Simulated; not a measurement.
# The substitutional impurity Se_B in GaBO3 (R-3c) at charge 0, part 2 of 2

How does the lattice of GaBO3 (R-3c) respond to Se_B at charge 0, and which states lie at the filling edge? The model is a cell of 80 host atoms with 1 B taken out and 1 Se put in.

Plane-wave PAW DFT, PBEsol; relaxation and single points of a defect supercell.

So far: The starting structure; Relaxation, PBEsol.

## 3. Levels and charges at this geometry

Level of this step: plane-wave PAW DFT, PBEsol; single point of a neutral defect supercell on the structure relaxed with PBEsol.

Defect states can disperse in a cell of this size, so the energy is taken again at a 2×2×2 shifted mesh, on the relaxed structure. This run also reports how far each state near the gap is spread, and the spin density at the nuclei.

The sampling is now a 2×2×2 shifted mesh.

Contents of q0_M1.point/input.yaml:

```yaml
crystal:
  checkpoint: "../q0_M1.relax.run"
  host: checkpoint
basis:
  ecutwfc: 420
  xc_grid: 2
hamiltonian:
  xc: pbesol
kpoints:
  mp_grid: { grid: [2, 2, 2], shift: [0.5, 0.5, 0.5] }
magnetization:
  spin_polarized: true
  initial_magnetization: 1
  spin_locking: { lock_magnetization: hard }
scf:
  occupations: { method: fermi_dirac, width: 0.01 }
  max_iter: 100
output:
  forces: true
  eigenvalues: true
  charged_corrections:
    epsilon: [3.9, 3.9, 3.48]
    static_epsilon: [10.39, 10.39, 11.08]
    defect_position: [0.625, 0.625, 0.125]
  eigenstates: { localisation: true }
  populations: true
  efg: {}
  band_densities: [{ bands: [v1, v1] }, { bands: [c1, c1] }]
  write_density: true
  write_potential: true
  volumetric_format: npy
checkpoint:
  read: "../q0_M1.relax.run"
  write: "../q0_M1.point.run"
  compress: false
  write_wavefunctions: false
  write_every: 100000
```

On the command line:

```console
dft run input.yaml --threads 4 --pin off --max-ram 7536MiB --backend cpu --events-out ev --progress --plain --runs-dir out
```

Numbers of over 12 decimals in the logs are rounded to 6 here.

What it wrote:

```text
[...]
crystal.checkpoint: the structure is that of <dir>, a `relax` run, at its step 11: its result, under pbesol at a charge of 0 e; 80 atoms read, 0 with a starting moment; crystal.structure_sha256 for this input is
[...]
Crystal: 80 atoms, lattice volume = 688.139 Å³
Basis set: ecut = 420 eV, 13447 PW (Γ), exchange–correlation on 150×150×150 points (8 copies of the dense FFT grid, shifted against one another)
Bands: 359, of which v1, the nominal top of the filled ones, is band 279 counted from 1 (278 counted from 0)
Symmetry: 1 space group operations
[...]
k-points: 4 of 8 (time reversal used)
[...]
Stability of the state it starts from, as read at its close in the collinear treatment: not read negative (Ritz values of 1 − χ₀K, real part plus size of imaginary part, from 1.0 to 1.6, by its mixing steps under no symmetry); [...]
Starting moments: Σ|m| = 1 μB on 80 of 80 sites; this step starts from the density that it was given
[...]
iter 1 solved again at ethr=1.77e-6 eV; its pass at ethr=3.10e-3 eV (dr2=9.84e-3 eV) is discarded
[...]
SCF iter   7: F=-94570.374067 eV  HF=-94570.374067 eV  |F-HF|=2.07e-8  |Δ(HF+E_count)|=   1.22e-8  Δρ=1.27e-6 (↑1.27e-6 ↓1.27e-6)  dr2=3.37e-8  dr2_m=4.42e-10  M=1.000 μB ∫|m|=1.069 μB  ethr=1.80e-11  ⟨swp⟩=12.4  Hψ=16795  notcnv=0
SCF 1 converged in 7 iterations: F = -94570.374067 eV  dr2 = 3.37e-8
[...]
SCF converged after 7 iterations
[...]
Magnetization: 1.0000 μB (279.0000 up, 278.0000 down)
Absolute magnetization: 1.0500 μB (∫|ρ↑−ρ↓|, with the PAW one-centre terms)
[...]
Per-site moments (μB) at R_I (Å): [(0.000355054, 0.811616), (3.968968631892386e-5, 0.807923), (-1.2164693097338219e-5, 0.567869), [... 77 left out ...]
Free energy (F): -94570.374067 eV
[...]
Internal energy: -94570.374067 eV  (E = F + TS)
E sigma→0 (E₀):  -94570.374067 eV
Fermi energy:    11.152021 (↑ 11.533666, ↓ 10.465457) eV
[...]
--- Forces (eV/Å), atoms counted from 1 ---
  atom   1  Ga    -0.00142772     0.00225217    -0.00523751
  atom   2  Ga    -0.00138743    -0.00608776    -0.00235162
  [... 22 atoms left out ...]
  atom  25  O     -0.05081363     0.01226638    -0.01010626
  [... 2 atoms left out ...]
  atom  28  O      0.01457689    -0.04573737    -0.02365880
  [... 17 atoms left out ...]
  atom  46  O      0.02086798    -0.05033907    -0.01195386
  [... 2 atoms left out ...]
  atom  49  O      0.03386656     0.03531265    -0.02355531
  [... 13 atoms left out ...]
  atom  63  Se    -0.00319118    -0.00169882    -0.03693832
  [... 4 atoms left out ...]
  atom  68  O      0.05102779    -0.03240622     0.04186612
  atom  69  O      0.00323884     0.05769485     0.03913501
  atom  70  O     -0.05343797    -0.02881756     0.04312175
  [... 6 atoms left out ...]
  atom  77  O      0.03137756     0.04514880    -0.01970852
  [... 2 atoms left out ...]
  atom  80  O     -0.04713822     0.01042037    -0.02504862
  max |Σ_I F_I| component: 6.26e-5 eV/Å
--- PAW observables at the nuclei: V_zz in 10²¹ V/m², potentials from the cell's mean, atoms counted from 1 ---
  [... 48 lines on atoms farther from the defect left out ...]
  atom  25  O  V_zz =   -10.052157   η = 0.0426   by run symmetry: allowed
            electrostatic potential = -624.476591 V   contact ρ = 2145.197948 e/Å³   contact ρ_s (e/Å³): all electrons +0.455335, valence +0.640015
  [... 4 lines on atoms farther from the defect left out ...]
  atom  28  O  V_zz =    -8.828572   η = 0.1621   by run symmetry: allowed
[...]
atom  46  O  V_zz =   -10.048112   η = 0.0411   by run symmetry: allowed
[...]
atom  49  O  V_zz =    -8.827207   η = 0.1622   by run symmetry: allowed
[...]
atom  63  Se V_zz =   -64.950863   η = 0.0004   by run symmetry: allowed
[...]
atom  68  O  V_zz =    -8.301971   η = 0.1705   by run symmetry: allowed
[...]
atom  69  O  V_zz =    -8.302707   η = 0.1702   by run symmetry: allowed
[...]
atom  70  O  V_zz =    -8.301809   η = 0.1696   by run symmetry: allowed
[...]
atom  77  O  V_zz =   -10.040252   η = 0.0417   by run symmetry: allowed
[...]
atom  80  O  V_zz =    -8.826648   η = 0.1620   by run symmetry: allowed
[...]
--- Band table (eV; the first three rows and the last of 8) ---
[...]
[... further k-points left out ...]
--- Löwdin populations: 80 sites ---
  site symbol       q [e]    m [muB]
     0     Ga     11.9705     0.0008
     1     Ga     11.9713     0.0001
  [... 22 atoms left out ...]
    24      O      6.5996     0.1080
  [... 2 atoms left out ...]
    27      O      6.4893     0.0032
  [... 17 atoms left out ...]
    45      O      6.5996     0.1079
  [... 2 atoms left out ...]
    48      O      6.4893     0.0032
  [... 13 atoms left out ...]
    62     Se     14.7571     0.5648
  [... 4 atoms left out ...]
    67      O      6.4922     0.0085
    68      O      6.4922     0.0085
    69      O      6.4922     0.0085
  [... 6 atoms left out ...]
    76      O      6.5997     0.1082
  [... 2 atoms left out ...]
    79      O      6.4893     0.0032
  spilling = 0.004506 (of n_electrons = 557.000000)
--- Band densities, each state counted as filled ---
  window                                       electrons  max residual (eV)  cut levels
  bands: [v1, v1]                    1.000000 + 1.000000             8.6e-5           0
  bands: [c1, c1]                    1.000000 + 1.000000             2.3e-4           0
```

The job ended after 3.7 min (4 threads of Arm Neoverse V1, shared host; peak memory 5.1 GiB; 14 min of CPU time).

Under PBEsol at a 2×2×2 shifted mesh the largest force component on this structure is 0.07 eV/Å.

States next to the filling edge at the first k-point, on the run's own zero (eigenstates.tsv). The participation number counts the atoms that a state is spread over, of 80; bands count from 0.

```tsv
spin	band	energy (eV)	occupation	participation	largest share on	share
down	272	7.823	1.00	20.2	O25	0.11
down	273	7.848	1.00	27.8	O45	0.08
down	274	7.862	1.00	22.9	O27	0.08
down	275	7.940	1.00	23.3	O26	0.08
down	276	7.959	1.00	24.9	O26	0.08
down	277	9.271	1.00	7.3	Se63	0.24
down	278	11.558	0.00	4.8	Se63	0.42
down	279	12.366	0.00	62.9	Se63	0.03
down	280	12.777	0.00	63.6	B14	0.03
down	281	13.433	0.00	29.2	Se63	0.13
down	282	13.580	0.00	18.8	Se63	0.18
up	273	7.840	1.00	26.7	O45	0.08
up	274	7.857	1.00	23.1	O27	0.08
up	275	7.915	1.00	25.5	O26	0.08
up	276	7.935	1.00	25.7	O47	0.08
up	277	9.087	1.00	7.6	Se63	0.22
up	278	10.656	1.00	4.4	Se63	0.43
up	279	12.321	0.00	65.0	Ga61	0.03
up	280	12.760	0.00	63.2	B14	0.03
up	281	13.356	0.00	21.4	Se63	0.17
up	282	13.476	0.00	13.5	Se63	0.23
up	283	13.762	0.00	51.3	Ga42	0.05
```

Under PBEsol at the first k-point of a 2×2×2 shifted mesh, the highest filled state is spin up, spread over 4 of 80 atoms, and the lowest empty one, 0.90 eV above it, is spin down, spread over 5 of 80 atoms.

Valence electrons by atom (Löwdin), nearest atoms first, with the excess over far atoms of the same element, which can also hold differences between inequivalent host sites (the log counts sites from 0):

```tsv
atom	distance from the centre (Å)	electrons	excess
Se63	0.24	14.757	-
O46	1.80	6.600	0.113
O25	1.81	6.600	0.113
O77	1.81	6.600	0.113
O28	2.85	6.489	0.003
O49	2.85	6.489	0.003
O80	2.85	6.489	0.003
O70	2.87	6.492	0.006
```

The largest moments in the atoms' spheres: Se63 0.18, O77 0.10, O25 0.10, O46 0.10, O70 0.01, O68 0.01 μB.

Isotropic hyperfine couplings from the contact spin densities (Fermi contact term with core polarisation, no dipolar part), the largest:

```tsv
atom	isotope	distance from the centre (Å)	contact spin density (e/Å³)	A (MHz)
Se63	77Se	0.24	8.17	1036.4
Ga72	69Ga	3.03	0.352	56.1
Ga22	69Ga	3.03	0.351	55.9
Ga42	69Ga	3.03	0.348	55.6
O77	17O	1.81	0.456	-41.0
O46	17O	1.80	0.456	-41.0
O25	17O	1.81	0.455	-40.9
Ga11	69Ga	5.42	0.168	26.8
Ga21	69Ga	3.00	-0.0892	-14.2
Ga71	69Ga	3.00	-0.0891	-14.2
```

Spin density in the ac plane at fractional y = 0.625, through the centre, with atoms of B and O and Se within 0.45 Å of it.

Ten even steps from '0' (-0.10 e/Å³) to '9' (0.37 e/Å³), each cell a mean:
```
222222222222222222222225322222
222222222222222222222225643222
222222222222222222222222234322
222222222222222222222222222222
222222222222222222222222222222
222222222222222222222222222222
222222222222222222222222222222
222222222222222222222222222222
222222222222222222222222222222
222222222222222222222222222222
222222222222222222222222222222
222222222222222222222222222222
222222222222222222222222222222
222222222222222222222222222222
222222222222222222222222222222
222222222222222222222222222222
222222222222222222222222222222
222222222222222222222222222222
222222222222222222232222222222
222222222222222354123322222222
222222222222222368402322222222
222222222222222247952222222222
222222222222222223674222222222
222222222222222222333222222222
```
Columns run along a (10.8 Å), rows up along c (10.8 Å). Atoms in or near the plane, at fractional coordinates: B at (0.13, 0.12), O at (0.28, 0.47), B at (0.13, 0.62), O at (0.28, 0.97), Se at (0.63, 0.13), O at (0.78, 0.47), B at (0.63, 0.62), O at (0.82, 0.93).

Electrostatic potential energy in the ac plane at fractional y = 0.625, through the centre, with atoms of B and O and Se within 0.45 Å of it. With pseudopotentials it is smooth inside the atoms' cores, unlike the true potential.

Ten even steps from '0' (-36 eV) to '9' (14 eV), each cell a mean:
```
899999710068777899999961158878
788999973148877788999982005887
888999988779998888999997312798
999999988899999999999988876899
999999987789999999999987789999
999999998788999999999998778999
988899999888999987899999888999
973368999988999862258999988999
982004899999999972004899999999
996200689999999997101699999999
999743468999999999854458999999
999998412688889999998301698889
899999720058888899999710168878
888999973138988888999973148877
888999998768999888999988779998
999999888899999999999988899999
999999987889999999999987789999
999999998889999877899998778999
987899999889999754568999888999
862258999988999855666899988999
972004899999999975776589999999
996201699999999997566568999999
999754458999999999865458999999
999998301698889999998766899889
```
Columns run along a (10.8 Å; values clipped at the 3rd and 97th percentile), rows up along c (10.8 Å). Atoms in or near the plane, at fractional coordinates: B at (0.13, 0.12), O at (0.28, 0.47), B at (0.13, 0.62), O at (0.28, 0.97), Se at (0.63, 0.13), O at (0.78, 0.47), B at (0.63, 0.62), O at (0.82, 0.93).

Valence density in the ac plane at fractional y = 0.625, through the centre, with atoms of B and O and Se within 0.45 Å of it. It is the smooth field of the valence electrons, not physical close to the nuclei.

Ten steps, logarithmic in the rise over the least value, from '_' (0 e/Å³) to '@' (31 e/Å³), each cell a mean:
```
......______--++****--........::....______..--++++==::......
::::::..____..--++++==::......::::::..______::++****==::....
..::::::..____..::----::______..::::::..____..::++**++--..__
____......______......____________......______..::----::..__
______________......__________________________..........____
______________....::..______________________........________
__......________..::::..______........________..::::..______
__..::::..________::::::..____....::::..______..::::::..____
__..::......________......______..::......______........____
____......::::..__________________....::::::..______________
________..------::..__________________::--==--::..__________
__________::==++++--..______..__________::==**++--..______..
::....______::++****==..__....::....____..--++****--........
::::::..____..--++**++::..__..::::::..____..--++++==::......
..::::::..____..::----::..____..::::::..____..::--::..______
__........______........__________......______......________
______________......__________________________....__________
______________....::..__________......______....::..________
........________..::::..______..::--==::..____..::::..______
....::::..______..::::::..____..::++%%##==..__..::::::..____
__..::......________......______..==%%@@##==..____......____
____....::::::..__________________::++####++::..____________
________..--==--::..________________..--==--::..____________
__________::==**++--..______..__________..::----::..________
```
Columns run along a (10.8 Å), rows up along c (10.8 Å). Atoms in or near the plane, at fractional coordinates: B at (0.13, 0.12), O at (0.28, 0.47), B at (0.13, 0.62), O at (0.28, 0.97), Se at (0.63, 0.13), O at (0.78, 0.47), B at (0.63, 0.62), O at (0.82, 0.93).

From the caveats of place-levels on the PBEsol run of this state at a 2×2×2 shifted mesh, each cut to its opening words:

- charge 0 (1 μB): its displacements don't fall off away from the defect: farther atoms stand 0.03 Å off the host's places

## 4. Outcome

- charge: 0
- total moment: 1.00 μB, locked in the input
- energy gained in the first finished relaxation of this state as set up: 16.18 eV, from the randomly displaced start
- largest displacement from the ideal sites: 0.43 Å
- neighbours of Se63: O 1.83, O 1.83, O 1.83, O 2.68, O 2.68, O 2.68 Å
- move of Se63 off its site: 0.24 Å
- highest filled state at the first k-point: spin up, spread over 4 of 80 atoms
- lowest empty state at the first k-point: 0.90 eV above it, spin down, spread over 5 of 80 atoms
- largest contact hyperfine coupling: 1036 MHz (77Se, Se63)

**Reading.** At charge 0 the cell relaxes by 16.18 eV from its start (a figure that depends in part on that start) in its first finished relaxation; after the last one (PBEsol) atoms stand up to 0.43 Å from the ideal sites; at the first k-point the highest filled state is spread over 4 of 80 atoms and the lowest empty one lies 0.90 eV above it. place-levels (PBEsol) holds charge 0 at 1 μB, and puts (+1/0) at 3.90 eV above the valence top, with a gap of 4.17 eV. The energy fell by 16.180 eV from the randomly displaced start; against the sites as typed, O77 ends farthest off, by 0.43 Å, once the mean shift is taken out. Limits: PBEsol makes the gap too small and tends to spread out bound carriers.

[Logs are printed without paths, hosts, clocks, repeated set-up lines and the standing remarks that a program may print on its own settings, such as how far it seeks lower states.]

[Hosts, paths, dates, database ids (printed as entryN), source tags and the programs' standing remarks are cut or masked in the printed files.]

[A defect's name tells the site on which it was built; relaxed atoms can leave that site.]

[For some hosts the program warned that the k-mesh of the response run may be too coarse for force constants and the static dielectric constant; such warnings are not shown here.]
